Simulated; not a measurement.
**Charge state −1 of Hf_Si in SiC (F-43m)**

How does the lattice of SiC (F-43m) respond to Hf_Si at charge −1, and which states lie at the filling edge? The model is a cell of 54 host atoms with 1 Si taken out and 1 Hf put in.

Program: an electronic-structure code. Level of theory: plane-wave PAW DFT, r2SCAN; relaxation and single points of a defect supercell at fixed charge in a uniform background. Results are calculated unless marked as measured.

### Step 1. The structure

The cell holds 54 atoms: 26 Si, 27 C and 1 Hf. Cell: a = 9.242 Å, b = 9.242 Å, c = 9.242 Å, α = 60.0°, β = 60.0°, γ = 60.0°. It derives from SiC (space group F-43m). Nearest the centre at fractional (0.333, 0.667, 0.667): Hf35 at 0.00 Å, C30 at 1.89 Å, C34 at 1.89 Å, C36 at 1.89 Å, C18 at 1.89 Å, Si25 at 3.08 Å, Si23 at 3.08 Å, Si13 at 3.08 Å. The cell carries charge −1.

Coordinates:

```xyz
54
Lattice="0.0000 6.5349 6.5349 6.5349 0.0000 6.5349 6.5349 6.5349 0.0000" Properties=species:S:1:pos:R:3 pbc="T T T"
Si    0.0000    0.0000    0.0000
C     1.0891    1.0891    1.0891
Si    2.1783    2.1783    0.0000
C     3.2674    3.2674    1.0891
Si    4.3566    4.3566    0.0000
C     5.4457    5.4457    1.0891
Si    2.1783    0.0000    2.1783
C     3.2674    1.0891    3.2674
Si    4.3566    2.1783    2.1783
C     5.4457    3.2674    3.2674
Si    6.5349    4.3566    2.1783
C     7.6240    5.4457    3.2674
Si    4.3566    0.0000    4.3566
C     5.4457    1.0891    5.4457
Si    6.5349    2.1783    4.3566
C     7.6240    3.2674    5.4457
Si    8.7132    4.3566    4.3566
C     9.8023    5.4457    5.4457
Si    0.0000    2.1783    2.1783
C     1.0891    3.2674    3.2674
Si    2.1783    4.3566    2.1783
C     3.2674    5.4457    3.2674
Si    4.3566    6.5349    2.1783
C     5.4457    7.6240    3.2674
Si    2.1783    2.1783    4.3566
C     3.2674    3.2674    5.4457
Si    4.3566    4.3566    4.3566
C     5.4457    5.4457    5.4457
Si    6.5349    6.5349    4.3566
C     7.6240    7.6240    5.4457
Si    4.3566    2.1783    6.5349
C     5.4457    3.2674    7.6240
Si    6.5349    4.3566    6.5349
C     7.6240    5.4457    7.6240
Hf    8.7132    6.5349    6.5349
C     9.8023    7.6240    7.6240
Si    0.0000    4.3566    4.3566
C     1.0891    5.4457    5.4457
Si    2.1783    6.5349    4.3566
C     3.2674    7.6240    5.4457
Si    4.3566    8.7132    4.3566
C     5.4457    9.8023    5.4457
Si    2.1783    4.3566    6.5349
C     3.2674    5.4457    7.6240
Si    4.3566    6.5349    6.5349
C     5.4457    7.6240    7.6240
Si    6.5349    8.7132    6.5349
C     7.6240    9.8023    7.6240
Si    4.3566    4.3566    8.7132
C     5.4457    5.4457    9.8023
Si    6.5349    6.5349    8.7132
C     7.6240    7.6240    9.8023
Si    8.7132    8.7132    8.7132
C     9.8023    9.8023    9.8023
```

Known beforehand: the electronic dielectric constant, 7.06, and the static one, 10.43, computed on the host (DFPT, PBEsol, on the r2SCAN cell), and a cell off the functional's own equilibrium shifts the ionic part.

The cell's shortest repeat is 9.2 Å.

The run is spin-polarised, with the moment locked to 1 μB.

### Step 2. Relaxation, r2SCAN

Random displacements of about 0.05 Å break the site symmetry at the start, so that the relaxation can reach a distorted minimum if there is one. Forces are taken on a 2×2×2 shifted mesh. The cell holds 1 electron more than the neutral one, with a uniform background that keeps it neutral on the whole. The electron count is odd, so at least one spin is unpaired; this run locks the moment at 1 μB.

File qm1_M1.relax/input.yaml:

```yaml
crystal:
  lattice:
    - [0.0, 2.17829624, 2.17829624]
    - [2.17829624, 0.0, 2.17829624]
    - [2.17829624, 2.17829624, 0.0]
  atoms:
    - { symbol: Si, position: [0.0, 0.0, 0.0] }
    - { symbol: C, position: [0.25, 0.25, 0.25] }
  supercell: [3, 3, 3]
  defects: [{ substitution: { at: 34, symbol: Hf } }]
total_charge: -1
basis:
  ecutwfc: 500
  xc_grid: 2
hamiltonian:
  xc: r2scan
  pseudopotentials: { kind: paw, paw: { folder: soft_1 } }
kpoints:
  mp_grid: { grid: [2, 2, 2], shift: [0.5, 0.5, 0.5] }
magnetization:
  spin_polarized: true
  initial_magnetization: 1
  spin_locking: { lock_magnetization: hard }
scf:
  occupations: { method: fixed }
  max_iter: 80
output:
  forces: true
  charged_corrections: { epsilon: 7.06, static_epsilon: 10.43 }
relax:
  f_tol: 0.02
  max_steps: 80
  random_displacement: { amplitude: 0.05, seed: 7260 }
checkpoint:
  write: "../qm1_M1.relax.run"
  compress: false
  write_wavefunctions: true
  write_every: 100000
```

Command:

```sh
$ dft run input.yaml --threads 4 --pin off --max-ram 7536MiB --backend cpu --events-out ev --progress --plain --runs-dir out
```

Numbers of over 12 decimals in the logs are rounded to 6 here.

What it wrote:

```text
[... repeated set-up lines and file paths are left out, and long positions are rounded to six places ...]
Warning: This run holds its total moment fixed (magnetization.spin_locking.lock_magnetization: hard) and mixes its density by anderson or broyden (scf.mixing.algorithm, typed or taken by auto). [...]
Engine: dft, aarch64-unknown-linux-gnu
Pseudopotentials: kind: paw
Pseudopotential: Si, paw, valence charge 4, recommended cutoff 500 eV (meta_gga), soft_1/Si.paw
Pseudopotential: C, paw, valence charge 4, recommended cutoff 500 eV (meta_gga), soft_1/C.paw
Pseudopotential: Hf, paw, valence charge 26, recommended cutoff 500 eV (meta_gga), soft_1/Hf.paw
Functional definition: r2SCAN
  parameter k0 = 0.174
  parameter k1 = 0.065
  parameter a1 = 4.9479
  exchange = r2scan_x(k0 = k0, k1 = k1, a1 = a1)
  correlation = r2scan_c
Crystal: 54 atoms, lattice volume = 558.142 Å³
Basis set: ecut = 500 eV, 14163 PW (Γ), exchange–correlation on 144×144×144 points (8 copies of the dense FFT grid, shifted against one another)
Bands: 174, of which v1, the nominal top of the filled ones, is band 120 counted from 1 (119 counted from 0)
Symmetry: 1 space group operations
k-points: 4 of 8 (time reversal used)
Non-local potential: Si, projectors of the file, l = 0: 2, l = 1: 2, l = 2: 1
Non-local potential: C, projectors of the file, l = 0: 2, l = 1: 2, l = 2: 1
Non-local potential: Hf, projectors of the file, l = 0: 3, l = 1: 2, l = 2: 2, l = 3: 3
PAW form: soft (Blöchl's): semilocal exchange-correlation on the pseudo side does not see the compensation charge
PAW frozen core: Si, regenerated for the run's functional (the file was generated under x = pbe(κ = 0.804, μ = 0.219515), c = pbe(β = 0.066725))
PAW frozen core: C, regenerated for the run's functional (the file was generated under x = pbe(κ = 0.804, μ = 0.219515), c = pbe(β = 0.066725))
PAW frozen core: Hf, regenerated for the run's functional (the file was generated under x = pbe(κ = 0.804, μ = 0.219515), c = pbe(β = 0.066725))
PAW one-centre angular grid: Si, 302 points (default); XC on 160 Gauss nodes
PAW one-centre angular grid: C, 302 points (default); XC on 219 of its mesh's 2255 points in the sphere
PAW one-centre angular grid: Hf, 974 points (default); XC on 224 Gauss nodes
Initial density: superposition of atomic densities (chi_scale 0.1, normalization cell, long waves kept (reshape's long-wave potential 0.31 eV rms))
Starting moments: Σ|m| = 1 μB on 54 of 54 sites
Initial wavefunctions: pseudopotential atomic-orbital guess
Functional: x = r2scan, c = r2scan; τ floored in thin density (d = 2e-4 eV/Å³)
SCF iter   1: F=—  HF=-39188.141817 eV  |F-HF|=—  |Δ(HF+E_count)|=         —  Δρ=7.41e-2 (↑7.41e-2 ↓7.34e-2)  dr2=1.86e2  dr2_τ=4.12e0  dr2_m=1.04e-1  M=1.000 μB ∫|m|=1.005 μB  β_m=1.20  ethr=3.10e-3  ⟨swp⟩=4.8  Hψ=4718  notcnv=0  defer=416
preconditioner: auto → Resta (q_TF=auto, 2.369 Å⁻¹)  ε∞=3.9  [insulator: Δε(μ)=0.174 eV  Ē_g=14.083 eV  n_scr=136 (ndim 8)  ℏωp=23.9 eV  f_vac=0.000  ε∞_Penn≈3.9]
spin=Collinear: Resta preconditioning applied to the charge; magnetization (m = ρ↑ − ρ↓) channel mixes plain (no charge-response kernel on spin).
SCF iter   2: F=—  HF=-39152.934497 eV  |F-HF|=—  |Δ(HF+E_count)|=    3.52e1  Δρ=4.43e-2 (↑4.30e-2 ↓4.43e-2)  dr2=5.80e1  dr2_τ=2.42e-1  dr2_m=7.10e-2  M=1.000 μB ∫|m|=1.044 μB  β_m=1.20  ethr=3.10e-3  ⟨swp⟩=4.0  Hψ=2535  notcnv=0  defer=408  κ⁻¹=1.0e0(r=1)
SCF iter   3: F=—  HF=-39141.742778 eV  |F-HF|=—  |Δ(HF+E_count)|=    1.12e1  Δρ=1.68e-2 (↑1.68e-2 ↓1.67e-2)  dr2=4.43e0  dr2_τ=4.66e-2  dr2_m=5.48e-2  M=1.000 μB ∫|m|=1.219 μB  β_m=1.20  ethr=3.10e-3  ⟨swp⟩=3.5  Hψ=2489  notcnv=0  defer=407  κ⁻¹=7.0e-2(r=2)
SCF iter   4: F=—  HF=-39142.191054 eV  |F-HF|=—  |Δ(HF+E_count)|=   4.48e-1  Δρ=1.10e-2 (↑1.10e-2 ↓1.10e-2)  dr2=1.56e0  dr2_τ=8.72e-3  dr2_m=2.32e-3  M=1.000 μB ∫|m|=1.092 μB  β_m=1.20  ethr=1.86e-3  ⟨swp⟩=2.9  Hψ=2064  notcnv=0  defer=418  κ⁻¹=4.4e-3(r=3)
SCF iter   5: F=—  HF=-39142.444849 eV  |F-HF|=—  |Δ(HF+E_count)|=   2.54e-1  Δρ=3.60e-3 (↑3.44e-3 ↓3.60e-3)  dr2=1.69e-1  dr2_τ=2.49e-3  dr2_m=2.65e-3  M=1.000 μB ∫|m|=1.026 μB  β_m=1.20  ethr=6.52e-4  ⟨swp⟩=2.6  Hψ=1619  notcnv=0  defer=418  κ⁻¹=1.6e-3(r=4)
SCF iter   6: F=—  HF=-39142.492952 eV  |F-HF|=—  |Δ(HF+E_count)|=   4.81e-2  Δρ=1.05e-3 (↑1.05e-3 ↓1.03e-3)  dr2=1.83e-2  dr2_τ=1.72e-4  dr2_m=1.70e-4  M=1.000 μB ∫|m|=1.028 μB  β_m=1.20  ethr=7.06e-5  ⟨swp⟩=2.0  Hψ=2031  notcnv=0  defer=420  κ⁻¹=1.6e-4(r=5)
SCF iter   7: F=—  HF=-39142.492887 eV  |F-HF|=—  |Δ(HF+E_count)|=   6.48e-5  Δρ=5.96e-4 (↑5.94e-4 ↓5.96e-4)  dr2=4.91e-3  dr2_τ=4.26e-5  dr2_m=1.80e-5  M=1.000 μB ∫|m|=1.040 μB  β_m=1.20  ethr=7.67e-6  ⟨swp⟩=2.0  Hψ=1735  notcnv=0  defer=420  κ⁻¹=4.1e-5(r=6)
SCF iter   8: F=—  HF=-39142.493218 eV  |F-HF|=—  |Δ(HF+E_count)|=   3.31e-4  Δρ=2.77e-4 (↑2.74e-4 ↓2.77e-4)  dr2=8.94e-4  dr2_τ=9.23e-6  dr2_m=5.27e-6  M=1.000 μB ∫|m|=1.041 μB  β_m=1.20  ethr=2.05e-6  ⟨swp⟩=2.0  Hψ=2315  notcnv=0  defer=420  κ⁻¹=3.9e-6(r=7)
SCF iter   9: F=—  HF=-39142.493567 eV  |F-HF|=—  |Δ(HF+E_count)|=   3.49e-4  Δρ=1.22e-4 (↑1.22e-4 ↓1.11e-4)  dr2=1.85e-4  dr2_τ=1.20e-6  dr2_m=1.51e-6  M=1.000 μB ∫|m|=1.038 μB  β_m=1.20  ethr=3.74e-7  ⟨swp⟩=2.5  Hψ=1958  notcnv=0  defer=420  κ⁻¹=9.0e-7(r=8)
SCF iter  10: F=—  HF=-39142.493686 eV  |F-HF|=—  |Δ(HF+E_count)|=   1.19e-4  Δρ=5.03e-5 (↑4.62e-5 ↓5.03e-5)  dr2=3.35e-5  dr2_τ=3.07e-7  dr2_m=4.34e-7  M=1.000 μB ∫|m|=1.038 μB  β_m=1.20  ethr=7.74e-8  ⟨swp⟩=2.0  Hψ=1955  notcnv=0  defer=420  κ⁻¹=3.8e-7(r=8)
SCF iter  11: F=—  HF=-39142.493692 eV  |F-HF|=—  |Δ(HF+E_count)|=   6.47e-6  Δρ=2.25e-5 (↑2.25e-5 ↓2.20e-5)  dr2=6.22e-6  dr2_τ=7.38e-8  dr2_m=1.36e-7  M=1.000 μB ∫|m|=1.039 μB  β_m=1.20  ethr=4.18e-9  ⟨swp⟩=4.0  Hψ=3971  notcnv=0  κ⁻¹=1.9e-6(r=8)
SCF iter  12: F=—  HF=-39142.493691 eV  |F-HF|=—  |Δ(HF+E_count)|=   1.13e-6  Δρ=7.87e-6 (↑7.87e-6 ↓7.18e-6)  dr2=8.17e-7  dr2_τ=1.22e-8  dr2_m=4.48e-8  M=1.000 μB ∫|m|=1.039 μB  β_m=1.20  ethr=2.60e-9  ⟨swp⟩=3.0  Hψ=3336  notcnv=0  κ⁻¹=8.2e-7(r=8)
SCF iter  13: F=-39142.493692 eV  HF=-39142.493691 eV  |F-HF|=1.56e-7  |Δ(HF+E_count)|=   2.15e-7  Δρ=2.99e-6 (↑2.91e-6 ↓2.99e-6)  dr2=2.10e-7  dr2_τ=1.72e-9  dr2_m=3.26e-9  M=1.000 μB ∫|m|=1.038 μB  ethr=3.42e-10  ⟨swp⟩=3.0  Hψ=3326  notcnv=0
SCF 1 converged in 13 iterations: F = -39142.493692 eV  dr2 = 2.10e-7
  greatest PAW one-centre occupation: 0.998 electrons in one spin orbital (limit 2), on the Hf atom at site 34 (counted from 0), in its partial waves of l = 0
relax step   1: F+E_penalty+E_count = -39142.49369152 eV  Δ(F+E_penalty+E_count) = +0.000e0 eV  max|allowed force component| = 5.482e0 eV/Å  Δτ_max = 0.0000 Å  (13 SCF iters, dr2 threshold 1.00e-5 eV, accepted)
[... the SCF cycles and remarks between the steps are left out from here to the last step ...]
relax step   2: F+E_penalty+E_count = -39146.04649338 eV  Δ(F+E_penalty+E_count) = -3.553e0 eV  max|allowed force component| = 1.211e0 eV/Å  Δτ_max = 0.1811 Å  (8 SCF iters, dr2 threshold 1.00e-4 eV, accepted)
relax step   3: F+E_penalty+E_count = -39146.59122940 eV  Δ(F+E_penalty+E_count) = -5.447e-1 eV  max|allowed force component| = 5.151e-2 eV/Å  Δτ_max = 0.0480 Å  (7 SCF iters, dr2 threshold 9.16e-5 eV, accepted)
relax step   4: F+E_penalty+E_count = -39146.59123338 eV  Δ(F+E_penalty+E_count) = -3.971e-6 eV  max|allowed force component| = 5.192e-2 eV/Å  Δτ_max = 0.0000 Å  (6 SCF iters, accepted)
relax step   5: F+E_penalty+E_count = -39146.59153750 eV  Δ(F+E_penalty+E_count) = -3.041e-4 eV  max|allowed force component| = 3.605e-2 eV/Å  Δτ_max = 0.0087 Å  (8 SCF iters, accepted)
relax step   6: F+E_penalty+E_count = -39146.59202230 eV  Δ(F+E_penalty+E_count) = -4.848e-4 eV  max|allowed force component| = 6.427e-3 eV/Å  Δτ_max = 0.0061 Å  (6 SCF iters, dr2 threshold 6.27e-7 eV, accepted)
iter 1 solved again at ethr=1.18e-10 eV; its pass at ethr=3.10e-3 eV (dr2=2.82e-7 eV) is discarded
SCF iter   1: F=—  HF=-39146.592022 eV  |F-HF|=—  |Δ(HF+E_count)|=         —  Δρ=4.79e-6 (↑4.68e-6 ↓4.79e-6)  dr2=2.82e-7  dr2_τ=2.96e-9  dr2_m=2.58e-10  M=1.000 μB ∫|m|=1.041 μB  β_m=1.20  ethr=1.18e-10  ⟨swp⟩=1.0  Hψ=3264  notcnv=0  defer=380
SCF iter   2: F=—  HF=-39146.592022 eV  |F-HF|=—  |Δ(HF+E_count)|=   1.35e-8  Δρ=3.34e-6 (↑3.34e-6 ↓3.34e-6)  dr2=1.39e-7  dr2_τ=1.43e-9  dr2_m=4.61e-12  M=1.000 μB ∫|m|=1.041 μB  β_m=1.20  ethr=1.18e-10  ⟨swp⟩=2.0  Hψ=1246  notcnv=0  defer=380  κ⁻¹=1.0e0(r=1)
SCF iter   3: F=-39146.592022 eV  HF=-39146.592022 eV  |F-HF|=9.34e-9  |Δ(HF+E_count)|=   4.10e-8  Δρ=1.07e-6 (↑1.07e-6 ↓1.06e-6)  dr2=1.52e-8  dr2_τ=1.72e-10  dr2_m=2.40e-11  M=1.000 μB ∫|m|=1.041 μB  ethr=4.18e-11  ⟨swp⟩=4.0  Hψ=3992  notcnv=0
SCF 7 converged in 3 iterations: F = -39146.592022 eV  dr2 = 1.52e-8
relax step   7: F+E_penalty+E_count = -39146.59202236 eV  Δ(F+E_penalty+E_count) = -6.408e-8 eV  max|allowed force component| = 6.401e-3 eV/Å  Δτ_max = 0.0000 Å  (3 SCF iters, accepted)
NSCF: frozen V_eff on 4 k-points
the band table was solved once a step of the walk had ended and its energy, with any forces and stress, was formed, with the checks that follow a solve (7766 applications of the Hamiltonian). They found nothing against the state; [...]
iter 1 solved again at ethr=6.34e-12 eV; its pass at ethr=3.10e-3 eV (dr2=1.52e-8 eV) is discarded
SCF iter   1: F=—  HF=-39146.592022 eV  |F-HF|=—  |Δ(HF+E_count)|=         —  Δρ=1.07e-6 (↑1.07e-6 ↓1.06e-6)  dr2=1.52e-8  dr2_τ=1.71e-10  dr2_m=2.40e-11  M=1.000 μB ∫|m|=1.041 μB  β_m=1.20  ethr=6.34e-12  ⟨swp⟩=1.0  Hψ=3896  notcnv=0
SCF iter   2: F=-39146.592022 eV  HF=-39146.592022 eV  |F-HF|=5.70e-9  |Δ(HF+E_count)|=   4.49e-9  Δρ=8.11e-7 (↑8.11e-7 ↓8.11e-7)  dr2=9.10e-9  dr2_τ=6.57e-11  dr2_m=7.92e-13  M=1.000 μB ∫|m|=1.041 μB  ethr=6.34e-12  ⟨swp⟩=2.1  Hψ=2381  notcnv=0
SCF 8 converged in 2 iterations: F = -39146.592022 eV  dr2 = 9.10e-9
NSCF: frozen V_eff on 4 k-points
the band table was solved once a step of the walk had ended and its energy, with any forces and stress, was formed, with the checks that follow a solve (5070 applications of the Hamiltonian). They found nothing against the state; [...]
SCF converged after 2 iterations
Stability not checked: this state was not tested for a lower state beside it, because the mixer in use, unlike msr1, does not test its closes by its own steps (another_mixer; see scf.mixing.algorithm and scf.lower_state_search)
Magnetization: 1.0000 μB (120.0000 up, 119.0000 down)
Absolute magnetization: 1.0443 μB (∫|ρ↑−ρ↓|, with the PAW one-centre terms)
Spin contamination: 0.0010 ħ² per cell (⟨S²⟩ above its minimum at these occupations)
Per-site moments (μB) at R_I (Å): [(0.00374874, 0.778181), (0.000918448, 0.777778), (0.00380749, 0.777782), [... 51 left out ...]
Free energy (F): -39146.592022 eV
Harris-Foulkes:  -39146.592022 eV  (|F-HF|=5.70e-9)
Internal energy: -39146.592022 eV  (E = F + TS)
E sigma→0 (E₀):  -39146.592022 eV
Fermi energy:    12.251513 (↑ 12.507593, ↓ 9.702771) eV
--- Per-component energies (eV) ---
  E_band       = 582.035074
  E_kinetic    = 4020.866432
  E_local      = -12459.587526  (includes V_loc(G=0)·N_el)
  E_nonlocal   = 1229.815774
  E_hartree    = 5695.923879
  E_xc         = -2956.273262
  E_vxc        = -3436.627952  (∫ρ·V_xc dr)
  E_paw        = -23945.941611  (= ΣΔE_a)
  E_vpaw       = -325.674064  (= ΣTr[D̂ρ^β])
  E_aug_tail   = 0.000463  (compensation charges beyond the density's cutoff)
  E_vtau       = 161.394565  (kinetic-family band-sum trace: ∫τ·v_τ [+ j·A + Jᵃ·Aᵃ] dr)
  E_ewald      = -10729.061571
  E_core_change = -2.334601  (= ΣΔE_core)
  E_smearing   = -0.000000  (= −TS)
  E_closure    = 0.000000  (closes the sum)
  E_deformation_potential = -18.650415  (in the stress; not in F)
  Σ components = -39146.592022   (vs F -39146.592022, Δ=0.00e0)
--- Forces (eV/Å), atoms counted from 1 ---
  atom   1  Si    -0.00555571     0.00269753     0.00011507
  atom   2  C     -0.00135038     0.00017973    -0.00008819
  [... 2 atoms left out ...]
  atom   5  Si    -0.00242343     0.00285792     0.00128004
  [... 7 atoms left out ...]
  atom  13  Si    -0.00108200     0.00280417     0.00328787
  [... 4 atoms left out ...]
  atom  18  C      0.00038190     0.00146521     0.00156028
  [... 4 atoms left out ...]
  atom  23  Si    -0.00445311    -0.00020891    -0.00336580
  [... 6 atoms left out ...]
  atom  30  C      0.00098431     0.00080573     0.00247693
  atom  31  Si    -0.00322429    -0.00620481    -0.00050007
  [... 2 atoms left out ...]
  atom  34  C      0.00029400     0.00115010     0.00231238
  atom  35  Hf     0.00472121     0.00525719     0.00573154
  atom  36  C     -0.00531679    -0.00227164    -0.00311230
  [... 16 atoms left out ...]
  atom  53  Si    -0.00047843    -0.00612166    -0.00589373
  [... 1 atom left out ...]
  max |Σ_I F_I| component: 1.76e-3 eV/Å
--- Charged-cell corrections in eV (Makov–Payne, q = -1.000 e, ε = 10.430) ---
  F (periodic)     = -39146.592022  (uncorrected; the corrections below are reported, never added to it)
  E_corr1          = +0.242156  (monopole, q²α_M/2εL)
  F Makov-Payne    = -39146.349866  (F + E_corr1; no measured alignment; for a localised charge, not one spread in a band: unchecked)
  no potential alignment in this run, which stands beside a crystal: run the host's input off dft write-host-input, and read the two finished runs by dft place-levels (neither reads a slab, a wire or a sheet, whose cell leaves a vacuum)
--- Band table (eV; the first three rows and the last of 8) ---
  k-point 0 ↑: bands = ["-52.0251", "-20.2963", "-20.2963", "-20.2880", [... 166 left out ...] "18.6190", "18.6190", "18.7353", "18.9894"]
  k-point 1 ↑: bands = ["-52.0251", "-20.2963", "-20.2963", "-20.2880", [... 166 left out ...] "18.4511", "18.4956", "18.5705", "18.6768"]
  [... further k-points left out ...]
--- Relaxed structure (7 steps of the walk, 7 accepted, 0 SCFs on fresh bases) ---
  F+E_penalty+E_count = -39146.59202236 eV   max|allowed force component| = 6.401e-3 eV/Å
  atoms:
    - { symbol: Si, position: [-0.000334, -7.310367009238461e-5, 0.000121] }
    - { symbol: C, position: [0.083248, 0.083162, 0.083361] }
    [... 2 atoms left out ...]
    - { symbol: Si, position: [-0.003451, 0.001941, 0.667337] }
    [... 7 atoms left out ...]
    - { symbol: Si, position: [-0.003457, 0.667136, 0.002141] }
    [... 4 atoms left out ...]
    - { symbol: C, position: [0.057993, 0.758227, 0.758431] }
    [... 4 atoms left out ...]
    - { symbol: Si, position: [0.333511, 0.002113, 0.667395] }
    [... 6 atoms left out ...]
    - { symbol: C, position: [0.424542, 0.391666, 0.758434] }
    - { symbol: Si, position: [0.333519, 0.667184, 0.002329] }
    [... 2 atoms left out ...]
    - { symbol: C, position: [0.424534, 0.758217, 0.391896] }
    - { symbol: Hf, position: [0.333197, 0.666872, 0.667100] }
    - { symbol: C, position: [0.424844, 0.758533, 0.758743] }
    [... 16 atoms left out ...]
    - { symbol: Si, position: [0.668444, 0.667191, 0.667401] }
    [... 1 atom left out ...]
```

The job ended after 6.8 min (4 threads of Arm Neoverse V1, shared host; peak memory 3.5 GiB; 26 min of CPU time).

The steps of the relaxation:

| step | energy less that of the first step (eV) | largest force component (eV/Å) |
| --- | --- | --- |
| 1 | 0.0000 | 5.4823 |
| 2 | -3.5528 | 1.2106 |
| 3 | -4.0975 | 0.0515 |
| 4 | -4.0975 | 0.0519 |
| 5 | -4.0978 | 0.0361 |
| 6 | -4.0983 | 0.0064 |
| 7 | -4.0983 | 0.0064 |

The atoms that moved most (Å, from the sites as typed, ahead of the random displacement, the mean shift of all atoms taken out):

| atom | dx | dy | dz | length |
| --- | --- | --- | --- | --- |
| C36 | 0.112 | 0.112 | 0.112 | 0.194 |
| C30 | -0.109 | 0.108 | -0.109 | 0.188 |
| C18 | 0.108 | -0.109 | -0.109 | 0.188 |
| C34 | -0.109 | -0.109 | 0.108 | 0.188 |
| Si53 | 0.008 | 0.018 | 0.018 | 0.027 |
| Si31 | 0.018 | 0.018 | 0.008 | 0.027 |
| Si23 | 0.018 | 0.008 | 0.018 | 0.026 |
| Si21 | -0.007 | -0.017 | 0.016 | 0.024 |

The largest force component ends at 0.0064 eV/Å, within the tolerance of 0.02 eV/Å. The energy fell by 4.10 eV, counted from the randomly displaced start.

Neighbours of Hf35 at the end:

| atom | distance (Å) |
| --- | --- |
| C36 | 2.075 |
| C34 | 2.077 |
| C18 | 2.077 |
| C30 | 2.077 |
| Si23 | 3.101 |
| Si31 | 3.101 |
| Si53 | 3.101 |
| Si25 | 3.104 |
| Si13 | 3.104 |
| Si47 | 3.104 |
| Si5 | 3.104 |
| Si51 | 3.104 |
| Si21 | 3.104 |
| Si17 | 3.106 |
| Si29 | 3.106 |
| Si33 | 3.106 |

[end of part 1 of 2]

[Logs are printed without paths, hosts, clocks, repeated set-up lines and the standing remarks that a program may print on its own settings, such as how far it seeks lower states.]

[Hosts, paths, dates, database ids (printed as entryN), source tags and the programs' standing remarks are cut or masked in the printed files.]

[A defect's name tells the site on which it was built; relaxed atoms can leave that site.]

[For some hosts the program warned that the k-mesh of the response run may be too coarse for force constants and the static dielectric constant; such warnings are not shown here.]
